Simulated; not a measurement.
# Angle-resolved view of monolayer SrPb2N2, part 3 of 4

Wanted: the bands by layer, the work function or ionisation potential, and valence spectra of monolayer SrPb2N2.

DFT, PBEsol, plane-wave PAW, default files, scalar-relativistic (the session's first sound run).

So far, gap on the k-mesh (eV): step 3 (relaxing the atoms) 1.65.

## (4) Bands by layer (continued)

The intensity has structure finer than the step of the table below, so its rows give means over 0.5 eV, whole bins alone (the curve runs from -18.3 to 1.40 eV). Peaks (eV: height): N K -6.90: 29.2, -0.70: 99.9; N K, E along x -6.90: 33.6, -1.50: 119; N K, E along y -6.90: 33.6, -1.50: 119; N K, E along z -6.90: 20.5, -2.60: 73.9, -0.30: 139.

Shapes are the site's partial DOS without matrix elements, which overweights lines from ligand s bands. Intensity against emission energy less the core level's binding energy, zero at the valence-band maximum; means over each step; values in % of the unpolarised maximum:

```csv
emission energy less the core level's binding energy (eV),N K,"N K, E along x","N K, E along y","N K, E along z"
-18.0,0.139,0.136,0.136,0.144
-17.5,0.210,0.205,0.205,0.222
-17.0,0.392,0.375,0.375,0.428
-16.5,1.05,0.980,0.980,1.18
-16.0,3.01,2.92,2.92,3.20
-15.5,3.43,3.42,3.42,3.44
-15.0,2.02,2.23,2.23,1.62
-14.5,0.791,0.882,0.882,0.610
-14.0,0.396,0.383,0.383,0.422
-13.5,0.397,0.306,0.306,0.578
-13.0,0.528,0.355,0.355,0.875
-12.5,0.830,0.484,0.484,1.52
-12.0,0.886,0.673,0.673,1.31
-11.5,0.639,0.519,0.519,0.880
-11.0,0.329,0.279,0.279,0.428
-10.5,0.241,0.235,0.235,0.252
-10.0,0.252,0.260,0.260,0.236
-9.5,0.302,0.322,0.322,0.262
-9.0,0.402,0.440,0.440,0.328
-8.5,0.617,0.690,0.690,0.470
-8.0,1.22,1.41,1.41,0.855
-7.5,4.86,5.82,5.82,2.94
-7.0,22.7,26.3,26.3,15.3
-6.5,10.7,11.7,11.7,8.68
-6.0,2.00,2.18,2.18,1.63
-5.5,1.08,1.15,1.15,0.947
-5.0,0.974,0.996,0.996,0.929
-4.5,1.19,1.18,1.18,1.21
-4.0,1.95,1.89,1.89,2.07
-3.5,6.78,6.62,6.62,7.12
-3.0,36.7,32.2,32.2,45.8
-2.5,54.7,48.0,48.0,68.0
-2.0,63.3,62.8,62.8,64.2
-1.5,89.6,113,113,43.3
-1.0,88.6,104,104,58.5
-0.5,86.7,65.3,65.3,130
0.0,30.9,12.7,12.7,67.3
0.5,3.49,2.29,2.29,5.89
1.0,1.40,1.18,1.18,1.84
```

Sums over each group's atoms; left-over states aren't shared out by site. Site centres, by row:

```csv
group,element,shell,occupied states,centre of occupied part (eV),centre up to the window's top (eV)
layer 1,Pb,6s,1.741,-6.579,-5.52
layer 1,Pb,6p,1.798,-3.887,0.5187
layer 1,Pb,5d,9.985,-15.65,-15.63
layer 2,N,2s,1.716,-11.57,-9.914
layer 2,N,2p,4.349,-2.273,-1.164
layer 3,Sr,5s,0.4403,-6.99,-3.041
layer 3,Sr,4p,5.387,-15.37,-15.37
layer 3,Sr,5p,0.5653,-9.654,-8.905
other layers,N,2s,1.716,-11.57,-9.914
other layers,N,2p,4.349,-2.273,-1.164
other layers,Pb,6s,1.741,-6.579,-5.52
other layers,Pb,6p,1.798,-3.887,0.5187
other layers,Pb,5d,9.985,-15.65,-15.63
```

Window up to 5.5 eV. Shell moments, by row:

```csv
element,shell,occupied states an atom,centre of occupied part (eV),rms width of occupied part (eV),centre up to the window's top (eV),rms width up to the window's top (eV)
Pb,6s,1.741,-6.579,3.195,-5.52,4.35
Pb,6p,1.798,-3.887,4.433,0.5187,4.875
Pb,5d,9.985,-15.65,0.9748,-15.63,1.155
N,2s,1.716,-11.57,3.011,-9.914,5.523
N,2p,4.349,-2.273,2.748,-1.164,3.414
Sr,5s,0.4403,-6.99,6.023,-3.041,7.311
Sr,4p,5.387,-15.37,0.4889,-15.37,0.4889
Sr,5p,0.5653,-9.654,4.283,-8.905,5.151
```

Shapes are the site's partial DOS without matrix elements, which overweights lines from ligand s bands. Emission peaks, by row:

```csv
line,energy (eV),height (%)
N K,-6.878,29.4
N K,-2.628,59.97
N K,-1.528,94.33
N K,-0.6784,100
"N K, E along x",-6.928,33.62
"N K, E along x",-2.628,53.08
"N K, E along x",-1.478,119.4
"N K, E along y",-6.928,33.62
"N K, E along y",-2.628,53.08
"N K, E along y",-1.478,119.4
"N K, E along z",-6.878,21.04
"N K, E along z",-2.578,74.03
"N K, E along z",-2.078,70
"N K, E along z",-0.3284,140.6
```

The spectra weight each projected shell by its atomic cross section (Dirac–Hartree–Slater) and angular factor, for linear light with the analyser at 0° from the polarisation. Broadening, on top of any smearing of the DOS itself: a Gaussian of 0.1 eV and a Lorentzian of 0.1 eV plus 0.03 times the binding energy (full widths), Fermi edge at 20 K. Each atom is damped by exp[−depth/(λ cos θ)], θ = 60° from the normal, λ from the universal curve. Curves are cut 10 eV under the photon energy, above any shell that the free atom's threshold puts out of reach, or at the lower edge of the window: 18.3 eV at 40.8 eV, 18.3 eV at 100 eV, 18.3 eV at 1486.7 eV and 18.3 eV at 8047.8 eV. Dipole terms alone, which is rough above 3 keV; no background, satellites or final-state effects.

How the area divides among the shells (%):

```csv
shell,40.8 eV,100 eV,1486.7 eV,8047.8 eV
Pb 6s,0.0,0.4,2.4,7.4
Pb 6p,1.2,0.3,1.3,3.5
Pb 5d,78.8,79.1,81.6,80.4
N 2s,2.6,7.6,2.8,1.1
N 2p,13.6,11.7,0.2,0.0
Sr 4p,3.8,0.8,11.7,7.4
```

Regions along c: top from 11.4 to 17.3 Å, middle from 9.6 to 11.2 Å.

States with weight above 0.08 nearest the zero at K of the zone, within the window kept, -7.2 to 6.0 eV (levels that the program groups as degenerate share a row):

```csv
E (eV),"weight, total","weight, top","weight, middle"
-6.92,2.00,0.97,0.04
-3.33,1.00,0.47,0.03
-2.69,1.00,0.47,0.04
-1.95,2.00,0.76,0.30
-0.75,2.00,0.88,0.16
2.68,1.00,0.47,0.04
2.95,1.00,0.48,0.02
3.81,2.00,0.86,0.25
5.42,2.00,0.64,0.59
```

States with weight above 0.08 nearest the zero at Γ of the zone, within the window kept, -7.2 to 6.0 eV (levels that the program groups as degenerate share a row):

```csv
E (eV),"weight, total","weight, top","weight, middle"
-1.40,1.00,0.31,0.31
-0.93,2.00,0.84,0.21
-0.35,2.00,0.93,0.06
-0.05,1.00,0.41,0.10
1.60,1.00,0.46,0.04
2.22,1.00,0.46,0.04
4.39,1.00,0.22,0.09
4.81,1.00,0.29,0.02
4.82,1.00,0.17,0.37
5.86,1.00,0.23,0.04
```

States with weight above 0.08 nearest the zero at M of the zone, within the window kept, -7.2 to 6.0 eV (levels that the program groups as degenerate share a row):

```csv
E (eV),"weight, total","weight, top","weight, middle"
-3.08,1.00,0.41,0.11
-2.51,1.00,0.42,0.10
-1.70,1.00,0.45,0.06
-1.30,1.00,0.39,0.16
-1.15,1.00,0.47,0.04
-0.34,1.00,0.45,0.05
1.89,1.00,0.44,0.08
2.18,1.00,0.43,0.11
3.37,1.00,0.25,0.43
5.19,1.00,0.48,0.02
```

The largest force component on a free atom is 0.113 eV/Å. The relaxation held a dispersion term that this run leaves out, so the two needn't agree; the term doesn't enter the levels.

## (5) With spin–orbit coupling

This step: DFT, PBEsol, plane-wave PAW, default files, with spin-orbit coupling.

Spin–orbit coupling splits and shifts levels of heavy atoms, so the bands are solved again with spinors.

input.yaml

```yaml
crystal:
  lattice:
    - [3.5088868332, 0.0, 0.0]
    - [-1.7544434166, 3.0387851366, 0.0]
    - [0.0, 0.0, 20.807360457]
  atoms:
    - { symbol: Pb, position: [0.3333333333, 0.6666666667, 0.6383018325] }
    - { symbol: "N", position: [0.6666666667, 0.3333333333, 0.5768614516] }
    - { symbol: Sr, position: [0.0, 0.0, 0.5] }
    - { symbol: "N", position: [0.3333333333, 0.6666666667, 0.4231385484] }
    - { symbol: Pb, position: [0.6666666667, 0.3333333333, 0.3616981675] }
kpoints:
  mp_grid: { grid: [12, 12, 1] }
  band_path:
    path:
      - [0.3333333333333, 0.3333333333333, 0.0]
      - [0.0, 0.0, 0.0]
      - [0.5, 0.0, 0.0]
      - [0.3333333333333, 0.3333333333333, 0.0]
    npoints: 20
scf:
  occupations: { method: fermi_dirac, width: 0.02 }
  n_extra_bands: 16
hamiltonian:
  xc: pbesol
  pseudopotentials: { kind: paw_fr }
output:
  forces: true
  write_potential: true
  volumetric_format: []
  fatbands: true
magnetization:
  noncollinear: true
  spin_orbit: true
```

Started as:

```
> dft run input.yaml --threads 2 --pin off --max-ram 4096MiB --backend cpu --events-out ev --progress --plain --runs-dir out
```

Numbers of over 12 decimals in the logs are rounded to 6 here.

What it wrote:

```text
[...]
non-collinear run that drives no moment, with spin-orbit: no starting moment large enough to seed its density (crystal.atoms[].spin), no starting occupations that ask for one, no magnetisation constraint and no magnetic field, so the semilocal B_xc is pinned to zero
Crystal: 5 atoms, lattice volume = 221.864 Å³
Basis set: ecut = 420 eV, 4299 PW (Γ), exchange–correlation on 48×48×288 points (8 copies of the dense FFT grid, shifted against one another)
Bands: 64, of which v1, the nominal top of the filled ones, is band 48 counted from 1 (47 counted from 0)
Symmetry: 12 space group operations + 12 with time reversal
[...]
k-points: 19 of 144
Projection manifold: j_resolved (fully-relativistic pseudo-atomic orbitals)
[...]
SCF iter   1: F=—  HF=-27842.214417 eV  |F-HF|=—  |Δ(HF+E_count)|=         —  Δρ=8.20e-2  dr2=3.55e1  dr2_m=0.00e0 (ungated)  ethr=3.10e-3  |M|=0.00e0 ∫|m|=0.00e0 μB  |m|>n=0.0e0 m-floor=0.0e0 τ_xc=0.0e0  β_m=0.30  ⟨swp⟩=11.3  Hψ=4263  notcnv=0  defer=48
[...]
spin=Noncollinear: Resta preconditioning applied to the charge; magnetization (m_x, m_y, m_z) channels mix plain (no charge-response kernel on spin).
SCF iter   2: F=—  HF=-27836.029210 eV  |F-HF|=—  |Δ(HF+E_count)|=    6.19e0  Δρ=2.69e-2  dr2=1.20e0  dr2_m=0.00e0 (ungated)  ethr=3.10e-3  |M|=0.00e0 ∫|m|=0.00e0 μB  |m|>n=0.0e0 m-floor=0.0e0 τ_xc=0.0e0  β_m=0.29  ⟨swp⟩=4.8  Hψ=1365  notcnv=0  defer=212
[...]
SCF iter   9: F=-27835.758187 eV  HF=-27835.758187 eV  |F-HF|=2.99e-8  |Δ(HF+E_count)|=   8.42e-7  Δρ=2.67e-6  dr2=4.78e-8  dr2_m=0.00e0 (ungated)  ethr=2.08e-10  |M|=0.00e0 ∫|m|=0.00e0 μB  |m|>n=0.0e0 m-floor=0.0e0 τ_xc=0.0e0  ⟨swp⟩=24.2  Hψ=7668  notcnv=0
SCF 1 converged in 9 iterations: F = -27835.758187 eV  dr2 = 4.78e-8
[...]
SCF converged after 9 iterations
Magnetization: |M| = 0.0000 μB,  M = (+0.0000, +0.0000, +0.0000) μB
Absolute magnetization: 0.0000 μB (∫|m|)
  site 0: m = (+0.0000, +0.0000, +0.0000) μB, |m| = 0.0000 μB  (R = 0.99 Å)
  site 1: m = (+0.0000, +0.0000, +0.0000) μB, |m| = 0.0000 μB  (R = 0.99 Å)
  site 2: m = (+0.0000, +0.0000, +0.0000) μB, |m| = 0.0000 μB  (R = 1.06 Å)
  site 3: m = (+0.0000, +0.0000, +0.0000) μB, |m| = 0.0000 μB  (R = 0.99 Å)
  site 4: m = (+0.0000, +0.0000, +0.0000) μB, |m| = 0.0000 μB  (R = 0.99 Å)
Free energy (F): -27835.758187 eV
[...]
Internal energy: -27835.758187 eV  (E = F + TS)
E sigma→0 (E₀):  -27835.758187 eV
Fermi energy:    2.393387 eV
[...]
--- Forces (eV/Å), atoms counted from 1 ---
  atom   1  Pb     0.00000000    -0.00000000     0.11317802
  atom   2  N     -0.00000000     0.00000000    -0.01763408
  atom   3  Sr    -0.00000000     0.00000000     0.00000000
  atom   4  N      0.00000000    -0.00000000     0.01763408
  atom   5  Pb    -0.00000000     0.00000000    -0.11317802
  max |Σ_I F_I| component: 5.55e-17 eV/Å
--- Band table (eV; the first three rows and the last of 19) ---
  k-point 0: bands = [... 44 lower, 1.2750, 1.2750, 1.5727, 1.5727, 3.1504, 3.1504, 3.7818, 3.7818, ... 12 higher]
  k-point 1: bands = [... 44 lower, 1.1480, 1.1480, 1.5984, 1.5984, 3.5795, 3.5795, 3.8956, 3.8956, ... 12 higher]
  k-point 2: bands = [... 44 lower, 0.9915, 0.9915, 1.4763, 1.4763, 4.1156, 4.1156, 4.4681, 4.4681, ... 12 higher]
  k-point 18: bands = [... 44 lower, 0.8831, 0.8831, 0.9127, 0.9127, 4.1572, 4.1572, 4.7273, 4.7273, ... 12 higher]
```

Run time: 49 s. Hardware: 2 threads of AMD EPYC 9R45, shared host; peak memory 1.3 GiB.

Numbers from this step:

```
free energy                                                         : -27835.7582 eV
Fermi energy                                                        : 2.393 eV
gap on the k-mesh                                                   : 1.552 eV
gap on the path                                                     : 1.552 eV
least direct gap on the path                                        : 1.578 eV
valence top on path                                                 : -1.00e-4 eV
ionisation potential, upper face                                    : 4.867 eV
upper vacuum level less the lowest empty level (Kohn–Sham affinity) : 3.315 eV
ionisation potential, lower face                                    : 4.867 eV
```

The electronic bands at the labelled points (eV, zero at the valence-band maximum; v1 is the highest filled band, c1 the lowest empty one):

```csv
point,v4,v3,v2,v1,c1,c2,c3,c4
K,-0.71,-0.71,-0.69,-0.69,2.56,2.56,3.13,3.13
halfway,-0.49,-0.49,-0.40,-0.40,3.12,3.12,3.66,3.66
Γ,-0.32,-0.32,-0.03,-0.03,1.55,1.55,2.18,2.18
halfway,-0.70,-0.70,-0.25,-0.25,2.80,2.80,3.29,3.29
M,-1.17,-1.17,-0.28,-0.28,1.89,1.89,2.18,2.18
halfway,-0.88,-0.88,-0.50,-0.50,2.34,2.34,2.50,2.50
K,-0.71,-0.71,-0.69,-0.69,2.56,2.56,3.13,3.13
```

Side by side:

```csv
quantity,this run,base run,difference
"ionisation potential, upper face (eV)",4.8668,4.7573,0.109
upper vacuum level less the lowest empty level (Kohn–Sham affinity) (eV),3.3148,3.1518,0.163
gap on the k-mesh (eV),1.5520,1.6054,-0.0534
```

One result that differs is the upper vacuum level less the lowest empty level (Kohn–Sham affinity), 3.31 eV against 3.15 eV.

[end of part 3 of 4]

[Logs are printed without paths, hosts, clocks, repeated set-up lines and the standing remarks that a program may print on its own settings, such as how far it seeks lower states.]

[Hosts, paths, dates, database ids (printed as entryN), source tags and the programs' standing remarks are cut or masked in the printed files.]

[Maps of the electrostatic potential energy from the program leave out the sawtooth potential of an applied field or a dipole correction, so their vacuum need not be flat; work functions include it.]
